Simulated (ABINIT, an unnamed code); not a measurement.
# A GW chain in ABINIT: AlHO2 (Pnnm)

Wanted: ground state, empty states, screening and self-energy for AlHO2 (Pnnm).

Method: LDA and many-body steps on it, plane waves, in ABINIT 10.8.3.

This is a report of a sequence of runs, with most program output left out.

### 1. Starting point

The structure is orthorhombic, space group Pnnm (No. 58). Conventional cell: a = 4.186 Å, b = 4.734 Å, c = 2.863 Å, α = 90.00°, β = 90.00°, γ = 90.00°. Nearest to Al lie 6 O at 1.93 to 1.96 Å. Nearest to H lie 2 O at 1.21 Å. Nearest to O lie 1 H at 1.21 Å and 3 Al at 1.93 to 1.96 Å. Farther neighbours and most contacts between anions are not listed.

The cell and positions are those that the Materials Project relaxed with its own functionals (PBE, PBE+U or r2SCAN), kept fixed.

### 2. Ground state

This step: ABINIT 10.8.3; DFT, LDA, plane waves, norm-conserving pseudopotentials.

The ground-state density comes first.

Contents of run.abi:

```
acell 3*1.0 Angstrom
rprim 
  4.186247000000 0.000000000000 0.000000000000
  0.000000000000 4.734166000000 0.000000000000
  0.000000000000 0.000000000000 2.862746000000
ntypat 3
znucl 13 1 8
natom 8
typat 1 1 2 2 3 3 3 3
xred 
  0.500000000000 0.500000000000 0.500000000000
  0.000000000000 -0.000000000000 0.000000000000
  0.500000000000 -0.000000000000 0.500000000000
  0.000000000000 0.500000000000 0.000000000000
  0.739083000000 0.145168000000 0.500000000000
  0.260917000000 0.854832000000 0.500000000000
  0.760917000000 0.645168000000 0.000000000000
  0.239083000000 0.354832000000 0.000000000000
pp_dirpath "pseudos"
pseudos "Al.upf, H.upf, O.upf"
ecut 36
ngkpt 6 4 8
nshiftk 1
shiftk 0 0 0
kptopt 1
chksymbreak 0
nband 24
occopt 1
tolvrs 1e-10
nstep 60
prtwf 0
optforces 0
optstress 0
indata_prefix "in"
outdata_prefix "out"
tmpdata_prefix "tmp"
```

Started as:

```sh
$ OMP_NUM_THREADS=1 mpirun -n 4 abinit run.abi > log
```

Elapsed: 44 s, on 4 MPI ranks of Arm Neoverse V2, shared host; peak memory 0.37 GiB; 2.9 min of CPU time.

This step gave:

```yaml
total_energy: -1967.4607 eV
gap: 5.900 eV
k_of_the_valence_top: 0, 0, 0
k_of_the_conduction_bottom: 0, 0, 0
least_direct_gap: 5.900 eV
```

The gap is direct, at Γ.

### 3. Bands along the symmetry lines

Levels along a band path, at the cheap level, show where the edges lie and whether the meshes to come will hold them.

Contents of run.abi:

```
acell 3*1.0 Angstrom
rprim 
  4.186247000000 0.000000000000 0.000000000000
  0.000000000000 4.734166000000 0.000000000000
  0.000000000000 0.000000000000 2.862746000000
ntypat 3
znucl 13 1 8
natom 8
typat 1 1 2 2 3 3 3 3
xred 
  0.500000000000 0.500000000000 0.500000000000
  0.000000000000 -0.000000000000 0.000000000000
  0.500000000000 -0.000000000000 0.500000000000
  0.000000000000 0.500000000000 0.000000000000
  0.739083000000 0.145168000000 0.500000000000
  0.260917000000 0.854832000000 0.500000000000
  0.760917000000 0.645168000000 0.000000000000
  0.239083000000 0.354832000000 0.000000000000
pp_dirpath "pseudos"
pseudos "Al.upf, H.upf, O.upf"
ecut 36
iscf -2
irdden 1
kptopt 0
nkpt 52
kpt 
  0.00000000 0.00000000 0.00000000
  0.12500000 0.00000000 0.00000000
  0.25000000 0.00000000 0.00000000
  0.37500000 0.00000000 0.00000000
  0.50000000 0.00000000 0.00000000
  0.50000000 0.12500000 0.00000000
  0.50000000 0.25000000 0.00000000
  0.50000000 0.37500000 0.00000000
  0.50000000 0.50000000 0.00000000
  0.37500000 0.50000000 0.00000000
  0.25000000 0.50000000 0.00000000
  0.12500000 0.50000000 0.00000000
  0.00000000 0.50000000 0.00000000
  0.00000000 0.37500000 0.00000000
  0.00000000 0.25000000 0.00000000
  0.00000000 0.12500000 0.00000000
  0.00000000 0.00000000 0.00000000
  0.00000000 0.00000000 0.12500000
  0.00000000 0.00000000 0.25000000
  0.00000000 0.00000000 0.37500000
  0.00000000 0.00000000 0.50000000
  0.12500000 0.00000000 0.50000000
  0.25000000 0.00000000 0.50000000
  0.37500000 0.00000000 0.50000000
  0.50000000 0.00000000 0.50000000
  0.50000000 0.12500000 0.50000000
  0.50000000 0.25000000 0.50000000
  0.50000000 0.37500000 0.50000000
  0.50000000 0.50000000 0.50000000
  0.37500000 0.50000000 0.50000000
  0.25000000 0.50000000 0.50000000
  0.12500000 0.50000000 0.50000000
  0.00000000 0.50000000 0.50000000
  0.00000000 0.37500000 0.50000000
  0.00000000 0.25000000 0.50000000
  0.00000000 0.12500000 0.50000000
  0.00000000 0.00000000 0.50000000
  0.50000000 0.00000000 0.00000000
  0.50000000 0.00000000 0.12500000
  0.50000000 0.00000000 0.25000000
  0.50000000 0.00000000 0.37500000
  0.50000000 0.00000000 0.50000000
  0.00000000 0.50000000 0.00000000
  0.00000000 0.50000000 0.12500000
  0.00000000 0.50000000 0.25000000
  0.00000000 0.50000000 0.37500000
  0.00000000 0.50000000 0.50000000
  0.50000000 0.50000000 0.00000000
  0.50000000 0.50000000 0.12500000
  0.50000000 0.50000000 0.25000000
  0.50000000 0.50000000 0.37500000
  0.50000000 0.50000000 0.50000000
istwfk *1
nband 23
nbdbuf 2
tolwfr 1e-08
nstep 40
prtwf 0
prtvol 0
indata_prefix "in"
outdata_prefix "out"
tmpdata_prefix "tmp"
```

Wall time 27 s (4 MPI ranks); peak memory 0.33 GiB.

Numbers from this step:

| Quantity | Value |
| --- | --- |
| gap | 5.900 eV |
| k of the valence top | 0, 0, 0 |
| k of the conduction bottom | 0, 0, 0 |
| least direct gap | 5.900 eV |

The gap is 5.900 eV, as in the run before at this level.

The electronic bands at the labelled points (eV, zero at the top of the highest filled band):

```tsv
point	band 13	band 14	band 15	band 16	band 17	band 18	band 19	band 20
Γ	-0.94	-0.61	-0.05	0.00	5.90	8.74	8.99	10.52
halfway	-1.03	-0.96	-0.66	-0.27	6.91	8.92	9.15	9.18
X	-0.86	-0.86	-0.80	-0.80	8.26	8.26	8.96	8.96
halfway	-0.97	-0.97	-0.89	-0.89	8.67	8.67	9.23	9.23
S	-1.31	-1.31	-0.94	-0.94	9.22	9.22	9.44	9.44
halfway	-0.88	-0.88	-0.68	-0.68	8.53	8.53	10.73	10.73
Y	-0.90	-0.90	-0.66	-0.66	8.49	8.49	10.67	10.67
halfway	-0.85	-0.84	-0.55	-0.24	6.82	9.07	9.81	10.31
Γ	-0.94	-0.61	-0.05	0.00	5.90	8.74	8.99	10.52
halfway	-2.14	-1.74	-0.52	-0.33	7.94	10.83	10.95	10.99
Z	-2.24	-2.24	-1.12	-1.12	10.37	10.37	11.10	11.10
halfway	-2.31	-2.31	-0.63	-0.63	10.54	10.54	11.19	11.19
U	-1.53	-1.53	-0.58	-0.58	10.57	10.57	11.13	11.13
halfway	-1.54	-1.54	-0.74	-0.74	9.85	9.85	10.64	10.64
R	-1.88	-1.88	-0.92	-0.92	9.32	9.32	10.14	10.14
halfway	-1.47	-1.47	-0.67	-0.67	8.93	8.93	10.15	10.15
T	-1.74	-1.74	-0.58	-0.58	9.65	9.65	9.94	9.94
halfway	-1.78	-1.78	-0.93	-0.93	10.14	10.14	10.68	10.68
Z	-2.24	-2.24	-1.12	-1.12	10.37	10.37	11.10	11.10
jump to X	-0.86	-0.86	-0.80	-0.80	8.26	8.26	8.96	8.96
halfway	-1.34	-1.34	-0.65	-0.65	9.63	9.63	10.67	10.67
U	-1.53	-1.53	-0.58	-0.58	10.57	10.57	11.13	11.13
jump to Y	-0.90	-0.90	-0.66	-0.66	8.49	8.49	10.67	10.67
halfway	-1.51	-1.51	-0.71	-0.71	9.52	9.52	11.13	11.13
T	-1.74	-1.74	-0.58	-0.58	9.65	9.65	9.94	9.94
jump to S	-1.31	-1.31	-0.94	-0.94	9.22	9.22	9.44	9.44
```

### 4. Empty states on the mesh, 2×2×4 mesh, 116 bands

The sums over transitions need many empty states on a uniform mesh; this step solves for them.

Contents of run.abi:

```
acell 3*1.0 Angstrom
rprim 
  4.186247000000 0.000000000000 0.000000000000
  0.000000000000 4.734166000000 0.000000000000
  0.000000000000 0.000000000000 2.862746000000
ntypat 3
znucl 13 1 8
natom 8
typat 1 1 2 2 3 3 3 3
xred 
  0.500000000000 0.500000000000 0.500000000000
  0.000000000000 -0.000000000000 0.000000000000
  0.500000000000 -0.000000000000 0.500000000000
  0.000000000000 0.500000000000 0.000000000000
  0.739083000000 0.145168000000 0.500000000000
  0.260917000000 0.854832000000 0.500000000000
  0.760917000000 0.645168000000 0.000000000000
  0.239083000000 0.354832000000 0.000000000000
pp_dirpath "pseudos"
pseudos "Al.upf, H.upf, O.upf"
ecut 36
ngkpt 2 2 4
nshiftk 1
shiftk 0 0 0
kptopt 1
chksymbreak 0
irdden 1
istwfk *1
nband 116
prtvol 0
optdriver 6
gwr_task "HDIAGO"
paral_kgb 0
occopt 1
indata_prefix "in"
outdata_prefix "out"
tmpdata_prefix "tmp"
```

Wall time 2 min (4 MPI ranks); peak memory 3.6 GiB; 7.8 min of CPU time.

Numbers from this step:

```yaml
gap: 5.900 eV
k_of_the_valence_top: 0, 0, 0
k_of_the_conduction_bottom: 0, 0, 0
least_direct_gap: 5.900 eV
k_points_computed: 12
lowest_point_of_the_top_converged_band_above_the_valence_top: 69.2230 eV
```

On this mesh the gap is 5.900 eV.

### 5. Screening, 2×2×4 mesh, 108 bands, screening to 176.9 eV

The RPA dielectric matrix is built and inverted for each q.

This step: RPA screening on LDA, plane waves, norm-conserving pseudopotentials.

run.abi: that of step 4 with these lines changed.

```diff
@@ -26,10 +26,11 @@
 chksymbreak 0
-irdden 1
 istwfk *1
-nband 116
-prtvol 0
-optdriver 6
-gwr_task "HDIAGO"
-paral_kgb 0
 occopt 1
+irdwfk 1
+optdriver 3
+nband 108
+ecuteps 6.5
+inclvkb 2
+awtr 1
+symchi 1
 indata_prefix "in"
```

Run time: 41 s. Hardware: 4 MPI ranks; peak memory 1.3 GiB; 2.7 min of CPU time.

Numbers from this step:

```yaml
eps_infinity_with_local_fields_on_this_mesh_along_the_program_s_q_direction: 3.070
the_same_without_local_fields: 3.311
plasma_frequency: 27.89 eV
plane_waves_in_the_screening_matrix: 297
```

Local fields lower ε∞ by 7 %. On a Γ-centred mesh this coarse the value itself is usually too large, while a short band sum pulls it down.

### 6. Self-energy, 2×2×4 mesh, 108 bands, screening to 176.9 eV

The self-energy is evaluated for the states that the input lists, and the levels follow from it, in one-shot runs by the linearised quasiparticle equation.

This step: G0W0 on LDA, plane waves, norm-conserving pseudopotentials.

run.abi: that of step 5 with these lines changed.

```diff
@@ -29,8 +29,15 @@
 irdwfk 1
-optdriver 3
+optdriver 4
 nband 108
+gwcalctyp 0
+ecutsigx 36
+symsigma 1
+nkptgw 1
+kptgw 
+  0.0000000000 0.0000000000 0.0000000000
+bdgw 
+  15 18
 ecuteps 6.5
-inclvkb 2
-awtr 1
-symchi 1
+irdscr 1
+ppmodel 1
 indata_prefix "in"
```

Elapsed: 7.3 s, on 4 MPI ranks; peak memory 1 GiB; 29 s of CPU time.

Numbers from this step:

```yaml
g0w0_gap_on_the_points_computed: 8.3 eV
starting_gap_on_the_mesh: 5.900 eV
k_of_the_valence_top: 0, 0, 0
k_of_the_conduction_bottom: 0, 0, 0
z_at_the_valence_top: 0.816
z_at_the_conduction_bottom: 0.85
least_direct_g0w0_gap_on_the_computed_points: 8.3 eV
```

The gap on the mesh goes from 5.90 eV to 8.30 eV, a correction of +2.40 eV.

Limits: finite bands, cutoff and mesh; coarse k mesh. v1 is the top filled band, c1 the lowest empty one. Levels before and after the correction, in eV, zero at the valence-band top of each column:

```tsv
	conduction bottom	valence top
Kohn-Sham	5.90	0.00
G0W0	8.30	0.00
```

```tsv
	level	energy (eV)
Kohn-Sham	Γ v2	-0.046
Kohn-Sham	Γ v1	0.000
Kohn-Sham	Γ c1	5.900
Kohn-Sham	Γ c2	8.737
G0W0	Γ v2	-0.068
G0W0	Γ v1	0.000
G0W0	Γ c1	8.300
G0W0	Γ c2	11.236
```

### 7. Where the time went

Times are wall times on 4 MPI ranks of Arm Neoverse V2, shared host, good to a factor of about two.

```tsv
step	time	share	memory (GiB)
ground state	44 s	19 %	0.37
bands along the symmetry lines	27 s	11 %	0.33
empty states on the mesh	2 min	50 %	3.6
screening	41 s	17 %	1.3
self-energy	7.3 s	3 %	1.0
```

### 8. Summary of results

| Quantity | Value |
| --- | --- |
| LDA gap | 5.90 eV, direct |
| G0W0 gap on the mesh | 8.30 eV |
| GW settings | 2×2×4 mesh, 108 bands, screening to 176.9 eV, Godby-Needs plasmon pole |
| known limits | not at the basis limit; coarse k mesh |

What this shows: G0W0 moves the gap on the mesh from 5.90 eV to 8.30 eV (+2.40 eV), with Z of 0.82 and 0.85 at the edges. Local fields lower the RPA ε∞ on this mesh from 3.31 to 3.07; a Γ-centred mesh this coarse tends to raise both, most where the direct gap is narrow, while a short band sum lowers them. Only 1 of the mesh's irreducible points was corrected, so a valley elsewhere could overtake. The dearest step here is «empty states on the mesh». Bands and cutoff are finite, so the gap is not at the basis limit. The miss can reach some tenths of an eV and take either sign; the mesh is an error of its own. In the G0W0 run levels were corrected at 1 k point alone, so a gap called «on the mesh» is the least over those, and an edge elsewhere would be missed. The 2×2×4 mesh is coarse for this cell, which bears on the long-range parts of exchange and screening.

[Paths, hosts, dates, memory and timing lines, banners, echoed tables and standing remarks are left out of the program output.]

[Logs are printed without paths, hosts, clocks, repeated set-up lines and the standing remarks that a program may print on its own settings, such as how far it seeks lower states.]

[Runs of the session that timed out or met a known fault of the program may be left out.]

[Hosts, paths, dates, database ids (printed as entryN), source tags and the programs' standing remarks are cut or masked in the printed files.]

[G0W0 gaps are taken among the corrected bands and points alone; a level outside them can change the order at an edge.]

[Where the unnamed code stands beside ABINIT at settings called matched, ABINIT's density can come from a denser mesh and the files from another edition; pairs whose starting gaps differed by over 0.03 eV were left out, so agreement reads better than it is.]
